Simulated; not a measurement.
Entries from a set of simulations; values are calculated unless marked as measured.

```
Pd (Fm-3m): phonon-mediated transition temperature
1.0
     0.00000    1.97233    1.97233
     1.97233    0.00000    1.97233
     1.97233    1.97233    0.00000
Pd
1
Direct
  0.00000 0.00000 0.00000
# method: DFT PBE, scalar-relativistic, plane waves, PAW
# program: unnamed code
# settings of one run: cutoff 420 eV, 18×18×18 k-mesh, Methfessel-Paxton occupations, smearing width 0.2 eV, 24×24×24 scattering mesh, 6×6×6 q-mesh
# cost: 7 runs, 17 min in all on 4 threads of Arm Neoverse V2, shared host (the runs of this entry)
# notes: By the run’s own test λ is not converged in the fine mesh: it moves by 6 % between the two finest. The run’s transport test calls it not converged in the mesh; ρ(300 K) moves by 9 % in the component that moves most. μ* is a typed number, phonons are harmonic, and spin fluctuations are left out; at μ* = 0.13 McMillan’s formula turns 1 % in λ into about 9.7 % in Tc.
# meshes: q 6×6×6, k 18×18×18, scattering 24×24×24
# coupling constant λ: 0.360
# log mean phonon energy ħω_log: 12.1 meV
# Allen–Dynes Tc at μ* = 0.1: 0.311 K
# Allen–Dynes Tc at μ* = 0.13: 0.105 K
# anisotropic Eliashberg Tc at μ* = 0.1: 0.485 K
# anisotropic Eliashberg Tc at μ* = 0.13: 0.221 K
```

[Logs are printed without paths, hosts, clocks, repeated set-up lines and the standing remarks that a program may print on its own settings, such as how far it seeks lower states.]

[Hosts, paths, dates, database ids (printed as entryN), source tags and the programs' standing remarks are cut or masked in the printed files.]
